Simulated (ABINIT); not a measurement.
# Ag2S (P2_1/c): bands and cutoff in G0W0 with ABINIT

Wanted: a converged G0W0 gap of Ag2S (P2_1/c), or an estimate of the limit.

Program: ABINIT 10.8.3. Level of theory: LDA and many-body steps on it, plane waves. Results are calculated unless marked as measured.

## Step 1: The structure

Symmetry: P2_1/c, No. 14, monoclinic system. The conventional cell has a = 4.231 Å, b = 6.930 Å, c = 8.290 Å, α = 90.00°, β = 110.70°, γ = 90.00°. Nearest to Ag lie 3 S at 2.48 to 3.03 Å. Nearest to Ag lie 4 S at 2.55 to 2.99 Å. Nearest to S lie 7 Ag at 2.48 to 3.03 Å. Farther neighbours and most contacts between anions are not listed.

Coordinates:

```cif
data_structure
_symmetry_space_group_name_H-M 'P 1'
_symmetry_Int_Tables_number 1
_cell_length_a 4.2310
_cell_length_b 6.9300
_cell_length_c 8.2904
_cell_angle_alpha 90.000
_cell_angle_beta 110.698
_cell_angle_gamma 90.000
_cell_volume 227.39
loop_
_atom_site_label
_atom_site_type_symbol
_atom_site_fract_x
_atom_site_fract_y
_atom_site_fract_z
_atom_site_occupancy
Ag1 Ag 0.45620 0.98310 0.69250 1
Ag2 Ag 0.54380 0.48310 0.80750 1
Ag3 Ag 0.54380 0.01690 0.30750 1
Ag4 Ag 0.45620 0.51690 0.19250 1
Ag5 Ag 0.85350 0.67870 0.56380 1
Ag6 Ag 0.14650 0.17870 0.93620 1
Ag7 Ag 0.14650 0.32130 0.43620 1
Ag8 Ag 0.85350 0.82130 0.06380 1
S9 S 0.23880 0.76200 0.86940 1
S10 S 0.76120 0.26200 0.63060 1
S11 S 0.76120 0.23800 0.13060 1
S12 S 0.23880 0.73800 0.36940 1
```

The cell and positions come from the Crystallography Open Database and are kept as given unless a step says otherwise.

## Step 2: Empty states on the mesh, 2×2×2 mesh, 501 bands

This step: ABINIT 10.8.3; DFT, LDA, plane waves, norm-conserving pseudopotentials.

The sums over transitions need many empty states on a uniform mesh; this step solves for them.

Contents of run.abi:

```
acell 3*1.0 Angstrom
rprim 
  4.231000000000 0.000000000000 0.000000000000
  0.000000000000 6.930000000000 -0.000000000000
  -2.930223643900 -0.000000000000 7.755264427900
ntypat 2
znucl 47 16
natom 12
typat 1 1 1 1 1 1 1 1 2 2 2 2
xred 
  0.456200000000 0.983100000000 0.692500000000
  0.543800000000 0.483100000000 0.807500000000
  0.543800000000 0.016900000000 0.307500000000
  0.456200000000 0.516900000000 0.192500000000
  0.853500000000 0.678700000000 0.563800000000
  0.146500000000 0.178700000000 0.936200000000
  0.146500000000 0.321300000000 0.436200000000
  0.853500000000 0.821300000000 0.063800000000
  0.238800000000 0.762000000000 0.869400000000
  0.761200000000 0.262000000000 0.630600000000
  0.761200000000 0.238000000000 0.130600000000
  0.238800000000 0.738000000000 0.369400000000
pp_dirpath "pseudos"
pseudos "Ag.upf, S.upf"
ecut 39
ngkpt 2 2 2
nshiftk 1
shiftk 0 0 0
kptopt 1
chksymbreak 0
iscf -2
irdden 1
istwfk *1
nband 501
nbdbuf 44
tolwfr 1e-09
nstep 60
prtvol 0
indata_prefix "in"
outdata_prefix "out"
tmpdata_prefix "tmp"
```

Started as:

```bash
> OMP_NUM_THREADS=2 mpirun -n 8 abinit run.abi > log
```

Numbers of over 12 decimals in the logs are rounded to 6 here.

Output:

```text
.Version 10.8.3 of ABINIT. v10.8.2 released Aug 2026.

 Symmetries : space group P2_1/c (# 14); Bravais mP (primitive monocl.)
[... echo of the input left out ...]
== DATASET  1 ==================================================================
-   mpi_nproc: 8, omp_nthreads: 2 (-1 if OMP is not activated)

--- !DatasetInfo
iteration_state: {dtset: 1, }
dimensions: {natom: 12, nkpt: 8, mband: 501, nsppol: 1, nspinor: 1, nspden: 1, mpw: 17888, }
cutoff_energies: {ecut:  39.0, pawecutdg:  -1.0, }
[...]
3.01839    3.02257    3.02452    3.02891    3.02991    3.03473    3.03978    3.04243
   3.04375    3.04571    3.06017    3.06624    3.07006    3.08073    3.08499    3.09220
   3.09871    3.10490    3.10836    3.11006    3.11750
 prteigrs : prtvol=0 or 1, do not print more k-points.

== END DATASET(S) ==============================================================
================================================================================

 -outvars: echo values of variables after computation  --------
            nband         501
             nkpt           8
          spgroup          14
 [... the other variables as echoed above ...]

 Calculation completed.
```

Elapsed: 9.4 min, on 8 MPI ranks of Arm Neoverse V1, shared host; peak memory 2.3 GiB.

This step gave:

```
gap                                                           : 0.5989 eV
k of the valence top                                          : 0, 0, 0
k of the conduction bottom                                    : 0, 0, 0
least direct gap                                              : 0.5989 eV
k points computed                                             : 8
lowest point of the top converged band, above the valence top : 70.9692 eV
```

On this mesh the gap is 0.599 eV.

The density comes from a self-consistent run that is not shown.

## Step 3: Screening, 2×2×2 mesh, 134 bands, screening to 62.6 eV

The RPA dielectric matrix is built and inverted for each q.

This step: RPA screening on LDA, plane waves, norm-conserving pseudopotentials.

run.abi, as its differences from that of step 2:

```diff
@@ -30,10 +30,11 @@
 chksymbreak 0
-iscf -2
-irdden 1
 istwfk *1
-nband 501
-nbdbuf 44
-tolwfr 1e-09
-nstep 60
-prtvol 0
+occopt 1
+irdwfk 1
+optdriver 3
+nband 134
+ecuteps 2.3
+inclvkb 2
+awtr 1
+symchi 1
 indata_prefix "in"
```

Started as:

```bash
> OMP_NUM_THREADS=1 mpirun -n 16 abinit run.abi > log
```

Output:

```text
.Version 10.8.3 of ABINIT. v10.8.2 released Aug 2026.

 Symmetries : space group P2_1/c (# 14); Bravais mP (primitive monocl.)
[... echo of the input left out ...]
== DATASET  1 ==================================================================
-   mpi_nproc: 16, omp_nthreads: 1 (-1 if OMP is not activated)

--- !DatasetInfo
iteration_state: {dtset: 1, }
dimensions: {natom: 12, nkpt: 8, mband: 134, nsppol: 1, nspinor: 1, nspden: 1, mpw: 17888, }
cutoff_energies: {ecut:  39.0, pawecutdg:  -1.0, }
electrons: {nelect:   1.76000000E+02, charge:   0.00000000E+00, occopt:   1.00000000E+00, tsmear:   1.00000000E-02, }

 SCREENING: Calculation of the susceptibility and dielectric matrices

 Based on a program developped by R.W. Godby, V. Olevano, G. Onida, and L. Reining.
 Incorporated in ABINIT by V. Olevano, G.-M. Rignanese, and M. Torrent.
.Using double precision arithmetic ; gwpc =  8

[... cell and pseudopotentials left out ...]
--------------------------------------------------------------------------------

 ==== K-mesh for the wavefunctions ====
 Number of points in the irreducible wedge :     8
[... list of points left out ...]
 Together with  4 symmetry operations and time-reversal symmetry
 yields     8 points in the full Brillouin Zone.

 ==== Q-mesh for the screening function ====
 Number of points in the irreducible wedge :     8
[... list of points left out ...]
 Together with  4 symmetry operations and time-reversal symmetry
 yields     8 points in the full Brillouin Zone.

 setmesh: FFT mesh size selected  =    30x   48x   54
          total number of points  =        77760

 vcoul_init : cutoff-mode = AUXILIARY_FUNCTION
 q-points for optical limit:   1
     1)      0.000010    0.000020    0.000030

- screening: taking advantage of time-reversal symmetry
- Maximum band index for partially occupied states nbvw = 88
- Remaining bands to be divided among processors   nbcw = 46
- Number of bands treated by each node ~2

 Number of electrons calculated from density =  176.0000; Expected =  176.0000
 average of density, n =  0.114695
 r_s =    1.2768
 omega_plasma =   32.6683 [eV]

 calculating chi0 at frequencies [eV] :
  1    0.000000E+00    0.000000E+00
  2    0.000000E+00    3.266835E+01

--------------------------------------------------------------------------------
  q-point number  1        q = ( 0.000000, 0.000000, 0.000000) [r.l.u.]
--------------------------------------------------------------------------------
[... chi0 elements left out ...]
 For q-point:  0.000010 0.000020 0.000030
  dielectric constant =  30.4694
  dielectric constant without local fields =  32.1326

  Average fulfillment of the sum rule on Im[epsilon] for q-point    1 :     17.84  [%]
[... wings left out ...]
  q-point number  2        q = ( 0.500000, 0.000000, 0.000000) [r.l.u.]
--------------------------------------------------------------------------------
[... chi0 elements left out ...]
  Average fulfillment of the sum rule on Im[epsilon] for q-point    2 :     18.58  [%]

 [... 6 further q-points ...]
```

It took 1.7 min on 16 MPI ranks; peak memory 21 GiB; 28 min of CPU time.

This step gave:

* ε∞ with local fields, on this mesh, along the program's q direction: 30.47
* the same without local fields: 32.13
* plasma frequency: 32.67 eV
* plane waves in the screening matrix: 251

Local fields lower ε∞ by 5 %. On a Γ-centred mesh this coarse the value itself is usually too large, while a short band sum pulls it down.

## Step 4: 134 bands, 62.6 eV

The self-energy is evaluated for the states that the input lists, and the levels follow from it, in one-shot runs by the linearised quasiparticle equation.

This step: G0W0 on LDA, plane waves, norm-conserving pseudopotentials.

run.abi, as its differences from that of step 3:

```diff
@@ -33,8 +33,15 @@
 irdwfk 1
-optdriver 3
+optdriver 4
 nband 134
+gwcalctyp 0
+ecutsigx 39
+symsigma 1
+nkptgw 1
+kptgw 
+  0.0000000000 0.0000000000 0.0000000000
+bdgw 
+  87 90
 ecuteps 2.3
-inclvkb 2
-awtr 1
-symchi 1
+irdscr 1
+ppmodel 1
 indata_prefix "in"
```

Output:

```text
.Version 10.8.3 of ABINIT. v10.8.2 released Aug 2026.

 Symmetries : space group P2_1/c (# 14); Bravais mP (primitive monocl.)
[... echo of the input left out ...]
== DATASET  1 ==================================================================
-   mpi_nproc: 16, omp_nthreads: 1 (-1 if OMP is not activated)

--- !DatasetInfo
iteration_state: {dtset: 1, }
dimensions: {natom: 12, nkpt: 8, mband: 134, nsppol: 1, nspinor: 1, nspden: 1, mpw: 17888, }
cutoff_energies: {ecut:  39.0, pawecutdg:  -1.0, }
electrons: {nelect:   1.76000000E+02, charge:   0.00000000E+00, occopt:   1.00000000E+00, tsmear:   1.00000000E-02, }

 SIGMA: Calculation of the GW corrections

 Based on a program developped by R.W. Godby, V. Olevano, G. Onida, and L. Reining.
 Incorporated in ABINIT by V. Olevano, G.-M. Rignanese, and M. Torrent.
.Using double precision arithmetic ; gwpc =  8

[... cell and pseudopotentials left out ...]
--------------------------------------------------------------------------------

 ==== K-mesh for the wavefunctions ====
 Number of points in the irreducible wedge :     8
[... list of points left out ...]
 Together with  4 symmetry operations and time-reversal symmetry
 yields     8 points in the full Brillouin Zone.

 ==== Q-mesh for screening function ====
 Number of points in the irreducible wedge :     8
[... list of points left out ...]
 Together with  4 symmetry operations and time-reversal symmetry
 yields     8 points in the full Brillouin Zone.

 vcoul_init : cutoff-mode = AUXILIARY_FUNCTION
 q-points for optical limit:   1
     1)      0.000010    0.000020    0.000030
 setmesh: FFT mesh size selected  =    48x   80x   90
          total number of points  =       345600

 Number of electrons calculated from density =  176.0000; Expected =  176.0000
 average of density, n =  0.114695
 r_s =    1.2768
 omega_plasma =   32.6683 [eV]

 === KS Band Gaps ===
  >>>> For spin  1
   Minimum direct gap =   0.5989 [eV], located at k-point      :   0.0000  0.0000  0.0000
   Fundamental gap    =   0.5989 [eV], Top of valence bands at :   0.0000  0.0000  0.0000
                                       Bottom of conduction at :   0.0000  0.0000  0.0000
 SIGMA fundamental parameters:
 PLASMON POLE MODEL  1
 number of plane-waves for SigmaX                17831
 number of plane-waves for SigmaC and W            251
 number of plane-waves for wavefunctions         17831
 number of bands                                   134
 number of independent spin polarizations            1
 number of spinorial components                      1
 number of k-points in IBZ                           8
 number of q-points in IBZ                           8
 number of symmetry operations                       4
 number of k-points in BZ                            8
 number of q-points in BZ                            8
 number of frequencies for dSigma/dE                 9
 frequency step for dSigma/dE [eV]                0.25
 number of omega for Sigma on real axis              0
 max omega for Sigma on real axis  [eV]           0.00
 zcut for avoiding poles [eV]                     0.10

 EPSILON^-1 parameters (SCR file):
 dimension of the eps^-1 matrix on file            251
 dimension of the eps^-1 matrix used               251
 number of plane-waves for wavefunctions         17831
 number of bands                                   134
 number of q-points in IBZ                           8
 number of frequencies                               2
 number of real frequencies                          1
 number of imag frequencies                          1

 matrix elements of self-energy operator (all in [eV])

 Perturbative Calculation

--- !SelfEnergy_ee
iteration_state: {dtset: 1, }
kpoint     : [   0.000,    0.000,    0.000, ]
spin       : 1
KS_gap     :    0.599
QP_gap     :    0.990
Delta_QP_KS:    0.391
data: !SigmaeeData |
     Band     E0 <VxcDFT>   SigX SigC(E0)      Z dSigC/dE  Sig(E)    E-E0       E
       87   7.115 -19.201 -22.420   3.868   0.775  -0.290 -18.698   0.503   7.618
       88   7.206 -18.795 -21.350   3.311   0.779  -0.284 -18.206   0.589   7.795
       89   7.805 -18.430 -16.909  -0.275   0.787  -0.271 -17.450   0.980   8.785
       90   8.089 -13.330  -9.422  -2.046   0.810  -0.234 -11.821   1.508   9.598

== END DATASET(S) ==============================================================
================================================================================

 -outvars: echo values of variables after computation  --------
           etotal      0.0000000000E+00
            nband         134
             nkpt           8
          spgroup          14
 [... the other variables as echoed above ...]

 Calculation completed.
```

Wall time 9.5 s (16 MPI ranks); peak memory 5 GiB.

Numbers from this step:

| Quantity | Value |
| --- | --- |
| G0W0 gap on the points computed | 0.9900 eV |
| starting gap on the mesh | 0.5989 eV |
| k of the valence top | 0, 0, 0 |
| k of the conduction bottom | 0, 0, 0 |
| Z at the valence top | 0.779 |
| Z at the conduction bottom | 0.787 |
| least direct G0W0 gap on the computed points | 0.9900 eV |

The gap on the mesh goes from 0.60 eV to 0.99 eV, a correction of +0.39 eV.

## Step 5: Screening, 2×2×2 mesh, 238 bands, screening to 114.3 eV

This step: RPA screening on LDA, plane waves, norm-conserving pseudopotentials.

run.abi, as its differences from that of step 4:

```diff
@@ -33,15 +33,8 @@
 irdwfk 1
-optdriver 4
-nband 134
-gwcalctyp 0
-ecutsigx 39
-symsigma 1
-nkptgw 1
-kptgw 
-  0.0000000000 0.0000000000 0.0000000000
-bdgw 
-  87 90
-ecuteps 2.3
-irdscr 1
-ppmodel 1
+optdriver 3
+nband 238
+ecuteps 4.2
+inclvkb 2
+awtr 1
+symchi 1
 indata_prefix "in"
@@ -49 +42,2 @@
 tmpdata_prefix "tmp"
+gwmem 10
```

Output:

```text
.Version 10.8.3 of ABINIT. v10.8.2 released Aug 2026.

 Symmetries : space group P2_1/c (# 14); Bravais mP (primitive monocl.)
[... echo of the input left out ...]
== DATASET  1 ==================================================================
-   mpi_nproc: 16, omp_nthreads: 1 (-1 if OMP is not activated)

--- !DatasetInfo
iteration_state: {dtset: 1, }
dimensions: {natom: 12, nkpt: 8, mband: 238, nsppol: 1, nspinor: 1, nspden: 1, mpw: 17888, }
cutoff_energies: {ecut:  39.0, pawecutdg:  -1.0, }
electrons: {nelect:   1.76000000E+02, charge:   0.00000000E+00, occopt:   1.00000000E+00, tsmear:   1.00000000E-02, }

 SCREENING: Calculation of the susceptibility and dielectric matrices

 Based on a program developped by R.W. Godby, V. Olevano, G. Onida, and L. Reining.
 Incorporated in ABINIT by V. Olevano, G.-M. Rignanese, and M. Torrent.
.Using double precision arithmetic ; gwpc =  8

[... cell and pseudopotentials left out ...]
--------------------------------------------------------------------------------

 ==== K-mesh for the wavefunctions ====
 Number of points in the irreducible wedge :     8
[... list of points left out ...]
 Together with  4 symmetry operations and time-reversal symmetry
 yields     8 points in the full Brillouin Zone.

 ==== Q-mesh for the screening function ====
 Number of points in the irreducible wedge :     8
[... list of points left out ...]
 Together with  4 symmetry operations and time-reversal symmetry
 yields     8 points in the full Brillouin Zone.

 setmesh: FFT mesh size selected  =    27x   50x   60
          total number of points  =        81000

 vcoul_init : cutoff-mode = AUXILIARY_FUNCTION
 q-points for optical limit:   1
     1)      0.000010    0.000020    0.000030

- screening: taking advantage of time-reversal symmetry
- Maximum band index for partially occupied states nbvw = 88
- Remaining bands to be divided among processors   nbcw = 150
- Number of bands treated by each node ~9

 Number of electrons calculated from density =  176.0000; Expected =  176.0000
 average of density, n =  0.114695
 r_s =    1.2768
 omega_plasma =   32.6683 [eV]

 calculating chi0 at frequencies [eV] :
  1    0.000000E+00    0.000000E+00
  2    0.000000E+00    3.266835E+01

--------------------------------------------------------------------------------
  q-point number  1        q = ( 0.000000, 0.000000, 0.000000) [r.l.u.]
--------------------------------------------------------------------------------
[... chi0 elements left out ...]
 For q-point:  0.000010 0.000020 0.000030
  dielectric constant =  30.5308
  dielectric constant without local fields =  32.4189

  Average fulfillment of the sum rule on Im[epsilon] for q-point    1 :     37.57  [%]
[... wings left out ...]
  q-point number  2        q = ( 0.500000, 0.000000, 0.000000) [r.l.u.]
--------------------------------------------------------------------------------
[... chi0 elements left out ...]
  Average fulfillment of the sum rule on Im[epsilon] for q-point    2 :     38.61  [%]

 [... 6 further q-points ...]
```

Elapsed: 7.5 min, on 16 MPI ranks; peak memory 8.7 GiB; 2 h of CPU time.

Numbers from this step:

```
ε∞ with local fields, on this mesh, along the program's q direction : 30.53
the same without local fields                                       : 32.42
plasma frequency                                                    : 32.67 eV
plane waves in the screening matrix                                 : 631
```

(Part 1 of 2 ends here.)

[Paths, hosts, dates, memory and timing lines, banners, echoed tables and standing remarks are left out of the program output.]

[Logs are printed without paths, hosts, clocks, repeated set-up lines and the standing remarks that a program may print on its own settings, such as how far it seeks lower states.]

[Runs of the session that timed out or met a known fault of the program may be left out.]

[Hosts, paths, dates, database ids (printed as entryN), source tags and the programs' standing remarks are cut or masked in the printed files.]

[G0W0 gaps are taken among the corrected bands and points alone; a level outside them can change the order at an edge.]

[Where the unnamed code stands beside ABINIT at settings called matched, ABINIT's density can come from a denser mesh and the files from another edition; pairs whose starting gaps differed by over 0.03 eV were left out, so agreement reads better than it is.]
